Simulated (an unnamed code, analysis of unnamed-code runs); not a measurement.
**C_i (4-fold void) (0) in a 60-atom cell of MgB2C2 (Pnnm)**

One charge state (0) of a self-interstitial in MgB2C2 (Pnnm), run in a cell of 60 host atoms with 1 C put in.

Main program and level: unnamed code; plane-wave PAW DFT, PBEsol; relaxation and single points of a defect supercell.

## (1) Set-up

The cell holds 61 atoms: 12 Mg, 24 B and 25 C. Its edges and angles: a = 8.528 Å, b = 8.528 Å, c = 8.298 Å, α = 90.0°, β = 90.0°, γ = 65.6°. It derives from MgB2C2 (space group Pnnm). Nearest the centre at fractional (0.250, 0.750, 0.196): C61 at 0.00 Å, B31 at 2.07 Å, B29 at 2.07 Å, C16 at 2.07 Å, C14 at 2.07 Å, B11 at 2.38 Å, B9 at 2.38 Å, C37 at 2.51 Å.

The host's dielectric constants go in as inputs: (10.49, 6.47, 9.36) for the electrons alone, (15.97, 10.30, 13.23) with the ions, from a response run on this crystal (DFPT, PBEsol) at that run's own cell.

The cell's shortest repeat is 8.3 Å.

The total moment is held at 2 μB.

## (2) Geometry, PBEsol

Each atom starts 0.05 Å or so off its site in a random direction: a symmetric start keeps its symmetry, and would miss off-centre moves and Jahn–Teller distortions. Forces are taken at the zone centre alone. The moment is locked at 2 μB to get this spin state; other moments, where tried, are runs of their own.

q0_M2.relax_smeared/input.yaml reads:

```yaml
crystal:
  lattice:
    - [4.61713647, 7.17054466, 0.0]
    - [-4.61713647, 7.17054466, 0.0]
    - [0.0, 0.0, 8.29776874]
  atoms:
    - { symbol: Mg, position: [0.0, 0.5, 0.16666667] }
    - { symbol: Mg, position: [0.5, 0.0, 0.16666667] }
    - { symbol: Mg, position: [0.0, 0.0, 0.0] }
    - { symbol: Mg, position: [0.5, 0.5, 0.0] }
    - { symbol: B, position: [0.30686821, 0.42273103, 0.16666667] }
    - { symbol: B, position: [0.80686821, 0.92273103, 0.16666667] }
    - { symbol: B, position: [0.19313179, 0.07726897, 0.16666667] }
    - { symbol: B, position: [0.69313179, 0.57726897, 0.16666667] }
    - { symbol: B, position: [0.42273103, 0.80686821, 0.0] }
    - { symbol: B, position: [0.92273103, 0.30686821, 0.0] }
    - { symbol: B, position: [0.07726897, 0.69313179, 0.0] }
    - { symbol: B, position: [0.57726897, 0.19313179, 0.0] }
    - { symbol: C, position: [0.002565, 0.21825059, 0.16666667] }
    - { symbol: C, position: [0.502565, 0.71825059, 0.16666667] }
    - { symbol: C, position: [0.497435, 0.28174941, 0.16666667] }
    - { symbol: C, position: [0.997435, 0.78174941, 0.16666667] }
    - { symbol: C, position: [0.21825059, 0.502565, 0.0] }
    - { symbol: C, position: [0.71825059, 0.002565, 0.0] }
    - { symbol: C, position: [0.28174941, 0.997435, 0.0] }
    - { symbol: C, position: [0.78174941, 0.497435, 0.0] }
    - { symbol: Mg, position: [0.0, 0.5, 0.5] }
    - { symbol: Mg, position: [0.5, 0.0, 0.5] }
    - { symbol: Mg, position: [0.0, 0.0, 0.33333333] }
    - { symbol: Mg, position: [0.5, 0.5, 0.33333333] }
    - { symbol: B, position: [0.30686821, 0.42273103, 0.5] }
    - { symbol: B, position: [0.80686821, 0.92273103, 0.5] }
    - { symbol: B, position: [0.19313179, 0.07726897, 0.5] }
    - { symbol: B, position: [0.69313179, 0.57726897, 0.5] }
    - { symbol: B, position: [0.42273103, 0.80686821, 0.33333333] }
    - { symbol: B, position: [0.92273103, 0.30686821, 0.33333333] }
    - { symbol: B, position: [0.07726897, 0.69313179, 0.33333333] }
    - { symbol: B, position: [0.57726897, 0.19313179, 0.33333333] }
    - { symbol: C, position: [0.002565, 0.21825059, 0.5] }
    - { symbol: C, position: [0.502565, 0.71825059, 0.5] }
    - { symbol: C, position: [0.497435, 0.28174941, 0.5] }
    - { symbol: C, position: [0.997435, 0.78174941, 0.5] }
    - { symbol: C, position: [0.21825059, 0.502565, 0.33333333] }
    - { symbol: C, position: [0.71825059, 0.002565, 0.33333333] }
    - { symbol: C, position: [0.28174941, 0.997435, 0.33333333] }
    - { symbol: C, position: [0.78174941, 0.497435, 0.33333333] }
    - { symbol: Mg, position: [0.0, 0.5, 0.83333333] }
    - { symbol: Mg, position: [0.5, 0.0, 0.83333333] }
    - { symbol: Mg, position: [0.0, 0.0, 0.66666667] }
    - { symbol: Mg, position: [0.5, 0.5, 0.66666667] }
    - { symbol: B, position: [0.30686821, 0.42273103, 0.83333333] }
    - { symbol: B, position: [0.80686821, 0.92273103, 0.83333333] }
    - { symbol: B, position: [0.19313179, 0.07726897, 0.83333333] }
    - { symbol: B, position: [0.69313179, 0.57726897, 0.83333333] }
    - { symbol: B, position: [0.42273103, 0.80686821, 0.66666667] }
    - { symbol: B, position: [0.92273103, 0.30686821, 0.66666667] }
    - { symbol: B, position: [0.07726897, 0.69313179, 0.66666667] }
    - { symbol: B, position: [0.57726897, 0.19313179, 0.66666667] }
    - { symbol: C, position: [0.002565, 0.21825059, 0.83333333] }
    - { symbol: C, position: [0.502565, 0.71825059, 0.83333333] }
    - { symbol: C, position: [0.497435, 0.28174941, 0.83333333] }
    - { symbol: C, position: [0.997435, 0.78174941, 0.83333333] }
    - { symbol: C, position: [0.21825059, 0.502565, 0.66666667] }
    - { symbol: C, position: [0.71825059, 0.002565, 0.66666667] }
    - { symbol: C, position: [0.28174941, 0.997435, 0.66666667] }
    - { symbol: C, position: [0.78174941, 0.497435, 0.66666667] }
    - { symbol: C, position: [0.25, 0.75, 0.196341] }
  host:
    repeats: [1, 1, 3]
    atoms:
      - { symbol: Mg, position: [0.0, 0.5, 0.5] }
      - { symbol: Mg, position: [0.5, 0.0, 0.5] }
      # ... 18 more atoms of the perfect host
basis:
  ecutwfc: 420
  xc_grid: 2
hamiltonian:
  xc: pbesol
  pseudopotentials: { kind: paw, paw: { folder: soft_1 }, xc_functional: pbe }
kpoints:
  mp_grid: { grid: [1, 1, 1] }
magnetization:
  spin_polarized: true
  initial_magnetization: 2
  spin_locking: { lock_magnetization: hard }
scf:
  occupations: { method: fermi_dirac, width: 0.01 }
  max_iter: 100
output:
  forces: true
  charged_corrections:
    epsilon: [10.49, 6.47, 9.36]
    static_epsilon: [15.97, 10.3, 13.23]
    defect_position: [0.25, 0.75, 0.196341]
relax:
  f_tol: 0.01
  max_steps: 80
  random_displacement: { amplitude: 0.05, seed: 1052 }
checkpoint:
  write: "../q0_M2.relax_smeared.run"
  compress: false
  write_wavefunctions: true
  write_every: 100000
```

Run with:

```
$ dft run input.yaml --threads 4 --pin off --max-ram 7536MiB --backend cpu --events-out ev --progress --plain --runs-dir out
```

Numbers of over 12 decimals in the logs are rounded to 6 here.

What it wrote:

```text
[... repeated set-up lines and file paths are left out, and long positions are rounded to six places ...]
Engine: dft, aarch64-unknown-linux-gnu
Pseudopotentials: kind: paw
Pseudopotential: Mg, paw, valence charge 10, recommended cutoff 420 eV (normal), soft_1/Mg.paw
Pseudopotential: B, paw, valence charge 3, recommended cutoff 420 eV (normal), soft_1/B.paw
Pseudopotential: C, paw, valence charge 4, recommended cutoff 420 eV (normal), soft_1/C.paw
Functional definition: PBEsol
  exchange = pbesol_x
  correlation = pbesol_c
Crystal: 61 atoms, lattice volume = 549.435 Å³
Basis set: ecut = 420 eV, 10723 PW (Γ), exchange–correlation on 120×120×120 points (8 copies of the dense FFT grid, shifted against one another)
Bands: 208, of which v1, the nominal top of the filled ones, is band 146 counted from 1 (145 counted from 0)
Symmetry: 1 space group operations
k-points: 1
Non-local potential: Mg, projectors of the file, l = 0: 3, l = 1: 2, l = 2: 1
Non-local potential: B, projectors of the file, l = 0: 2, l = 1: 2, l = 2: 1
Non-local potential: C, projectors of the file, l = 0: 2, l = 1: 2, l = 2: 1
PAW form: soft (Blöchl's): semilocal exchange-correlation on the pseudo side does not see the compensation charge
PAW frozen core: Mg, regenerated for the run's functional, and the local potential with it (the file was generated under x = pbe(κ = 0.804, μ = 0.219515), c = pbe(β = 0.066725))
PAW frozen core: B, regenerated for the run's functional, and the local potential with it (the file was generated under x = pbe(κ = 0.804, μ = 0.219515), c = pbe(β = 0.066725))
PAW frozen core: C, regenerated for the run's functional, and the local potential with it (the file was generated under x = pbe(κ = 0.804, μ = 0.219515), c = pbe(β = 0.066725))
PAW one-centre angular grid: Mg, 110 points (default); XC on 64 Gauss nodes
PAW one-centre angular grid: B, 110 points (default); XC on 64 Gauss nodes
PAW one-centre angular grid: C, 110 points (default); XC on 64 Gauss nodes
Initial density: superposition of atomic densities (chi_scale 0.1, normalization cell, long waves kept (reshape's long-wave potential 0.11 eV rms))
Starting moments: Σ|m| = 2 μB on 61 of 61 sites
Initial wavefunctions: pseudopotential atomic-orbital guess
Functional: x = pbesol(κ = 0.804, μ = 0.123457), c = pbesol(β = 0.046)
SCF iter   1: F=—  HF=-32804.557983 eV  |F-HF|=—  |Δ(HF+E_count)|=         —  Δρ=5.73e-2 (↑5.40e-2 ↓5.73e-2)  dr2=9.24e1  dr2_m=9.06e-2  M=2.000 μB ∫|m|=2.001 μB  β_m=0.30  ethr=3.10e-3  ⟨swp⟩=7.0  Hψ=1927  notcnv=0  defer=7
preconditioner: auto → Resta (q_TF=auto, 2.455 Å⁻¹)  ε∞=3.9  [insulator: Δε(μ)=0.269 eV  Ē_g=13.005 eV  σ=0.010 eV  W_gap=1.00  n_scr=148 (ndim 8)  ℏωp=22.2 eV  f_vac=0.000  D(μ)=0.00/eV (n_scr^D=0)  ε∞_Penn≈3.9]
spin=Collinear: Resta preconditioning applied to the charge; magnetization (m = ρ↑ − ρ↓) channel mixes plain (no charge-response kernel on spin).
SCF iter   2: F=—  HF=-32787.362779 eV  |F-HF|=—  |Δ(HF+E_count)|=    1.72e1  Δρ=3.63e-2 (↑3.63e-2 ↓3.61e-2)  dr2=3.22e1  dr2_m=3.43e-1  M=2.000 μB ∫|m|=2.011 μB  β_m=0.48  ethr=3.10e-3  ⟨swp⟩=3.0  Hψ=678  notcnv=0  defer=111
SCF iter   3: F=—  HF=-32778.148823 eV  |F-HF|=—  |Δ(HF+E_count)|=    9.21e0  Δρ=1.93e-2 (↑1.93e-2 ↓1.44e-2)  dr2=1.23e1  dr2_m=1.20e-1  M=2.000 μB ∫|m|=2.040 μB  β_m=0.46  ethr=3.10e-3  ⟨swp⟩=3.0  Hψ=692  notcnv=0  defer=112
SCF iter   4: F=—  HF=-32776.542928 eV  |F-HF|=—  |Δ(HF+E_count)|=    1.61e0  Δρ=7.29e-3 (↑7.29e-3 ↓5.17e-3)  dr2=1.01e0  dr2_m=3.50e-2  M=2.000 μB ∫|m|=2.093 μB  β_m=0.55  ethr=3.10e-3  ⟨swp⟩=3.5  Hψ=715  notcnv=0  defer=110
SCF iter   5: F=—  HF=-32776.352727 eV  |F-HF|=—  |Δ(HF+E_count)|=   1.90e-1  Δρ=2.63e-3 (↑2.63e-3 ↓1.61e-3)  dr2=1.07e-1  dr2_m=9.01e-3  M=2.000 μB ∫|m|=2.122 μB  β_m=0.78  ethr=3.45e-4  ⟨swp⟩=3.0  Hψ=583  notcnv=0  defer=110
SCF iter   6: F=—  HF=-32776.355308 eV  |F-HF|=—  |Δ(HF+E_count)|=   2.58e-3  Δρ=6.46e-4 (↑6.46e-4 ↓5.65e-4)  dr2=1.02e-2  dr2_m=4.76e-4  M=2.000 μB ∫|m|=2.146 μB  β_m=0.78  ethr=3.68e-5  ⟨swp⟩=2.5  Hψ=477  notcnv=0  defer=110
SCF iter   7: F=—  HF=-32776.355790 eV  |F-HF|=—  |Δ(HF+E_count)|=   4.82e-4  Δρ=1.91e-4 (↑1.91e-4 ↓1.62e-4)  dr2=6.18e-4  dr2_m=1.70e-5  M=2.000 μB ∫|m|=2.154 μB  β_m=0.80  ethr=3.48e-6  ⟨swp⟩=2.5  Hψ=513  notcnv=0  defer=110
SCF iter   8: F=—  HF=-32776.356141 eV  |F-HF|=—  |Δ(HF+E_count)|=   3.51e-4  Δρ=7.71e-5 (↑7.71e-5 ↓6.46e-5)  dr2=1.14e-4  dr2_m=4.17e-6  M=2.000 μB ∫|m|=2.154 μB  β_m=0.90  ethr=2.12e-7  ⟨swp⟩=2.0  Hψ=573  notcnv=0  defer=110
SCF iter   9: F=—  HF=-32776.356184 eV  |F-HF|=—  |Δ(HF+E_count)|=   4.29e-5  Δρ=2.98e-5 (↑2.98e-5 ↓2.02e-5)  dr2=1.94e-5  dr2_m=1.17e-6  M=2.000 μB ∫|m|=2.154 μB  β_m=0.87  ethr=3.91e-8  ⟨swp⟩=2.0  Hψ=497  notcnv=0  defer=110
SCF iter  10: F=—  HF=-32776.356183 eV  |F-HF|=—  |Δ(HF+E_count)|=   3.20e-7  Δρ=1.43e-5 (↑1.43e-5 ↓6.81e-6)  dr2=2.53e-6  dr2_m=3.43e-7  M=2.000 μB ∫|m|=2.154 μB  β_m=0.89  ethr=6.66e-9  ⟨swp⟩=2.0  Hψ=467  notcnv=0  defer=110
SCF iter  11: F=-32776.356183 eV  HF=-32776.356183 eV  |F-HF|=1.50e-7  |Δ(HF+E_count)|=   1.60e-7  Δρ=4.55e-6 (↑4.55e-6 ↓2.92e-6)  dr2=2.43e-7  dr2_m=3.67e-8  M=2.000 μB ∫|m|=2.154 μB  ethr=8.56e-10  ⟨swp⟩=3.0  Hψ=912  notcnv=0
SCF 1 converged in 11 iterations: F = -32776.356183 eV  dr2 = 2.43e-7
  greatest PAW one-centre occupation: 1.000 electrons in one spin orbital (limit 2), on the Mg atom at site 20 (counted from 0), in its partial waves of l = 0
relax step   1: F+E_penalty+E_count = -32776.35618327 eV  Δ(F+E_penalty+E_count) = +0.000e0 eV  max|allowed force component| = 2.881e0 eV/Å  Δτ_max = 0.0000 Å  (11 SCF iters, dr2 threshold 2.50e-6 eV, accepted)
[... the SCF cycles and remarks between the steps are left out from here to the last step ...]
relax step   2: F+E_penalty+E_count = -32778.06339694 eV  Δ(F+E_penalty+E_count) = -1.707e0 eV  max|allowed force component| = 1.342e0 eV/Å  Δτ_max = 0.1255 Å  (6 SCF iters, dr2 threshold 1.00e-4 eV, accepted)
relax step   3: F+E_penalty+E_count = -32778.80992957 eV  Δ(F+E_penalty+E_count) = -7.465e-1 eV  max|allowed force component| = 1.433e0 eV/Å  Δτ_max = 0.2000 Å  (7 SCF iters, dr2 threshold 1.00e-4 eV, accepted)
relax step   4: F+E_penalty+E_count = -32779.30108740 eV  Δ(F+E_penalty+E_count) = -4.912e-1 eV  max|allowed force component| = 1.760e0 eV/Å  Δτ_max = 0.1945 Å  (6 SCF iters, dr2 threshold 1.00e-4 eV, accepted)
relax step   5: F+E_penalty+E_count = -32779.70284599 eV  Δ(F+E_penalty+E_count) = -4.018e-1 eV  max|allowed force component| = 7.905e-1 eV/Å  Δτ_max = 0.1933 Å  (6 SCF iters, dr2 threshold 1.00e-4 eV, accepted)
relax step   6: F+E_penalty+E_count = -32780.00904247 eV  Δ(F+E_penalty+E_count) = -3.062e-1 eV  max|allowed force component| = 1.632e0 eV/Å  Δτ_max = 0.1960 Å  (6 SCF iters, dr2 threshold 1.00e-4 eV, accepted)
relax step   7: F+E_penalty+E_count = -32780.35440225 eV  Δ(F+E_penalty+E_count) = -3.454e-1 eV  max|allowed force component| = 5.146e-1 eV/Å  Δτ_max = 0.2000 Å  (7 SCF iters, dr2 threshold 1.00e-4 eV, accepted)
relax step   8: F+E_penalty+E_count = -32780.50703894 eV  Δ(F+E_penalty+E_count) = -1.526e-1 eV  max|allowed force component| = 6.904e-1 eV/Å  Δτ_max = 0.2000 Å  (7 SCF iters, dr2 threshold 2.63e-5 eV, accepted)
relax step   9: F+E_penalty+E_count = -32780.51219536 eV  Δ(F+E_penalty+E_count) = -5.156e-3 eV  max|allowed force component| = 4.252e-1 eV/Å  Δτ_max = 0.1215 Å  (6 SCF iters, dr2 threshold 4.74e-5 eV, accepted)
relax step  10: F+E_penalty+E_count = -32780.57171769 eV  Δ(F+E_penalty+E_count) = -5.952e-2 eV  max|allowed force component| = 9.820e-2 eV/Å  Δτ_max = 0.0442 Å  (5 SCF iters, dr2 threshold 6.86e-5 eV, accepted)
relax step  11: F+E_penalty+E_count = -32780.57439119 eV  Δ(F+E_penalty+E_count) = -2.674e-3 eV  max|allowed force component| = 4.616e-2 eV/Å  Δτ_max = 0.0125 Å  (6 SCF iters, dr2 threshold 6.03e-7 eV, accepted)
relax step  12: F+E_penalty+E_count = -32780.57511758 eV  Δ(F+E_penalty+E_count) = -7.264e-4 eV  max|allowed force component| = 1.308e-2 eV/Å  Δτ_max = 0.0060 Å  (6 SCF iters, dr2 threshold 1.33e-7 eV, accepted)
SCF iter   1: F=—  HF=-32780.574963 eV  |F-HF|=—  |Δ(HF+E_count)|=         —  Δρ=5.35e-5 (↑4.77e-5 ↓5.35e-5)  dr2=5.75e-5  dr2_m=5.18e-7  M=2.000 μB ∫|m|=2.141 μB  β_m=0.30  ethr=1.07e-7  ⟨swp⟩=4.0  Hψ=889  notcnv=0  defer=111
SCF iter   2: F=—  HF=-32780.575158 eV  |F-HF|=—  |Δ(HF+E_count)|=   1.95e-4  Δρ=3.59e-5 (↑3.29e-5 ↓3.59e-5)  dr2=2.40e-5  dr2_m=2.27e-7  M=2.000 μB ∫|m|=2.141 μB  β_m=0.58  ethr=1.97e-8  ⟨swp⟩=1.0  Hψ=480  notcnv=0  defer=111
SCF iter   3: F=—  HF=-32780.575151 eV  |F-HF|=—  |Δ(HF+E_count)|=   7.21e-6  Δρ=6.29e-6 (↑5.13e-6 ↓6.29e-6)  dr2=6.43e-7  dr2_m=1.14e-8  M=2.000 μB ∫|m|=2.141 μB  β_m=0.59  ethr=8.22e-9  ⟨swp⟩=2.0  Hψ=501  notcnv=0  defer=111
iter 4 did not close the SCF: its close was put off for a magnetic moment that had not settled (scf_convergence_deferred on its scf_iter line)
SCF iter   4: F=-32780.575151 eV  HF=-32780.575151 eV  |F-HF|=1.73e-8  |Δ(HF+E_count)|=   1.01e-7  Δρ=1.84e-6 (↑1.83e-6 ↓1.84e-6)  dr2=6.50e-8  dr2_m=7.16e-10  M=2.000 μB ∫|m|=2.141 μB  β_m=0.69  ethr=3.42e-11  ⟨swp⟩=4.0  Hψ=1262  notcnv=0
SCF iter   5: F=-32780.575151 eV  HF=-32780.575151 eV  |F-HF|=2.04e-9  |Δ(HF+E_count)|=   1.04e-9  Δρ=5.39e-7 (↑5.39e-7 ↓5.13e-7)  dr2=6.95e-9  dr2_m=8.39e-11  M=2.000 μB ∫|m|=2.141 μB  ethr=2.23e-11  ⟨swp⟩=2.0  Hψ=997  notcnv=0
SCF 13 converged in 5 iterations: F = -32780.575151 eV  dr2 = 6.95e-9
relax step  13: F+E_penalty+E_count = -32780.57515116 eV  Δ(F+E_penalty+E_count) = -3.358e-5 eV  max|allowed force component| = 2.748e-3 eV/Å  Δτ_max = 0.0009 Å  (5 SCF iters, accepted)
NSCF: frozen V_eff on 1 k-points
the band table was solved once a step of the walk had ended and its energy, with any forces and stress, was formed, with the checks that follow a solve (1855 applications of the Hamiltonian). They found nothing against the state; [...]
SCF converged after 5 iterations
Magnetization: 2.0000 μB (147.0000 up, 145.0000 down)
Absolute magnetization: 2.1393 μB (∫|ρ↑−ρ↓|, with the PAW one-centre terms)
Spin contamination: 0.0042 ħ² per cell (⟨S²⟩ above its minimum at these occupations)
Per-site moments (μB) at R_I (Å): [(0.00713299, 0.870939), (0.000721301, 0.930776), (0.00831614, 0.886056), [... 58 left out ...]
Free energy (F): -32780.575151 eV
Harris-Foulkes:  -32780.575151 eV  (|F-HF|=2.04e-9)
Internal energy: -32780.575151 eV  (E = F + TS)
E sigma→0 (E₀):  -32780.575151 eV
Entropy (-TS):   -0.000000 eV (-0.000 meV/atom)
Fermi energy:    8.453569 (↑ 9.048203, ↓ 8.405890) eV
--- Per-component energies (eV) ---
  E_band       = -3612.172879
  E_kinetic    = 4254.965600
  E_local      = -23485.742309  (includes V_loc(G=0)·N_el)
  E_nonlocal   = 3120.597342
  E_hartree    = 8024.674531
  E_xc         = -2286.928389
  E_vxc        = -2805.763169  (∫ρ·V_xc dr)
  E_paw        = -7671.120695  (= ΣΔE_a)
  E_vpaw       = -745.577868  (= ΣTr[D̂ρ^β])
  E_aug_tail   = -0.000996  (compensation charges beyond the density's cutoff)
  E_ewald      = -14738.607157
  E_core_change = 1.586922  (= ΣΔE_core)
  E_smearing   = -0.000000  (= −TS)
  E_closure    = -0.000000  (closes the sum)
  Σ components = -32780.575151   (vs F -32780.575151, Δ=0.00e0)
--- Forces (eV/Å), atoms counted from 1 ---
  atom   1  Mg    -0.00274788    -0.00014125    -0.00010845
  atom   2  Mg     0.00069201     0.00037189     0.00034649
  [... 6 atoms left out ...]
  atom   9  B      0.00210409    -0.00038821     0.00002617
  [... 1 atom left out ...]
  atom  11  B      0.00127857     0.00045466    -0.00017741
  [... 2 atoms left out ...]
  atom  14  C     -0.00079234     0.00028527     0.00014097
  [... 1 atom left out ...]
  atom  16  C      0.00087559    -0.00105918     0.00041475
  [... 7 atoms left out ...]
  atom  24  Mg    -0.00055810     0.00046181     0.00174939
  [... 4 atoms left out ...]
  atom  29  B      0.00198892    -0.00030542    -0.00011316
  [... 1 atom left out ...]
  atom  31  B      0.00054397    -0.00037608    -0.00004029
  [... 5 atoms left out ...]
  atom  37  C     -0.00027676     0.00098193    -0.00151876
  [... 1 atom left out ...]
  atom  39  C     -0.00059334     0.00076016     0.00041204
  [... 21 atoms left out ...]
  atom  61  C      0.00051758    -0.00105310    -0.00053672
  max |Σ_I F_I| component: 1.55e-5 eV/Å
--- Band table (eV) ---
  k-point 0 ↑: bands = ["-66.7101", "-66.7070", "-66.6502", "-66.5931", [... 200 left out ...] "17.1313", "17.1584", "17.1939", "17.4019"]
  k-point 0 ↓: bands = ["-66.7077", "-66.7046", "-66.6501", "-66.5925", [... 200 left out ...] "17.1779", "17.1970", "17.2233", "17.4528"]
--- Relaxed structure (13 steps of the walk, 13 accepted, 0 SCFs on fresh bases) ---
  F+E_penalty+E_count = -32780.57515116 eV   max|allowed force component| = 2.748e-3 eV/Å
  atoms:
    - { symbol: Mg, position: [0.014859, 0.469525, 0.167257] }
    - { symbol: Mg, position: [0.492141, 0.013914, 0.167253] }
    [... 6 atoms left out ...]
    - { symbol: B, position: [0.428447, 0.810236, 0.000862] }
    [... 1 atom left out ...]
    - { symbol: B, position: [0.084788, 0.687604, 0.003109] }
    [... 2 atoms left out ...]
    - { symbol: C, position: [0.505804, 0.721914, 0.167255] }
    [... 1 atom left out ...]
    - { symbol: C, position: [0.946003, 0.737518, 0.167250] }
    [... 7 atoms left out ...]
    - { symbol: Mg, position: [0.498221, 0.504089, 0.334228] }
    [... 4 atoms left out ...]
    - { symbol: B, position: [0.428449, 0.810239, 0.333649] }
    [... 1 atom left out ...]
    - { symbol: B, position: [0.084808, 0.687611, 0.331408] }
    [... 5 atoms left out ...]
    - { symbol: C, position: [0.224535, 0.493347, 0.333899] }
    [... 1 atom left out ...]
    - { symbol: C, position: [0.287422, 1.004499, 0.334276] }
    [... 21 atoms left out ...]
    - { symbol: C, position: [0.085569, 0.794334, 0.167261] }
```

Run time: 64 s. Hardware: 4 threads of Arm Neoverse V1, shared host; peak memory 0.97 GiB; 4.1 min of CPU time.

Relaxation path:

```csv
step,energy less that of the first step (eV),largest force component (eV/Å)
1,0.0000,2.8807
2,-1.7072,1.3416
3,-2.4537,1.4330
4,-2.9449,1.7598
5,-3.3467,0.7905
6,-3.6529,1.6323
7,-3.9982,0.5146
8,-4.1509,0.6904
9,-4.1560,0.4252
10,-4.2155,0.0982
11,-4.2182,0.0462
12,-4.2189,0.0131
13,-4.2190,0.0027
```

The atoms that moved most (Å, from the sites as typed, ahead of the random displacement, the mean shift of all atoms taken out):

```csv
atom,dx,dy,dz,length
C61,-0.962,-0.854,-0.242,1.309
C16,-0.031,-0.679,0.004,0.680
Mg1,0.211,-0.105,0.004,0.236
B6,-0.045,-0.136,0.004,0.143
Mg2,-0.099,0.051,0.004,0.111
C39,-0.005,0.098,0.007,0.099
C19,-0.005,0.098,0.001,0.099
C59,0.004,0.076,0.004,0.077
```

The largest force component ends at 0.0027 eV/Å, within the tolerance of 0.01 eV/Å. The energy fell by 4.22 eV, counted from the randomly displaced start.

Neighbours of C61 at the end:

```csv
atom,distance (Å)
C16,1.459
B31,1.640
B11,1.640
Mg23,2.148
Mg3,2.148
B6,2.280
C37,2.718
C17,2.718
```

Among the atoms that came to bonding distance: B11–C61 1.64 Å (from 2.38); C16–C61 1.46 Å (from 2.07); B31–C61 1.64 Å (from 2.07).

[end of part 1 of 2]

[Logs are printed without paths, hosts, clocks, repeated set-up lines and the standing remarks that a program may print on its own settings, such as how far it seeks lower states.]

[Hosts, paths, dates, database ids (printed as entryN), source tags and the programs' standing remarks are cut or masked in the printed files.]

[A defect's name tells the site on which it was built; relaxed atoms can leave that site.]

[For some hosts the program warned that the k-mesh of the response run may be too coarse for force constants and the static dielectric constant; such warnings are not shown here.]
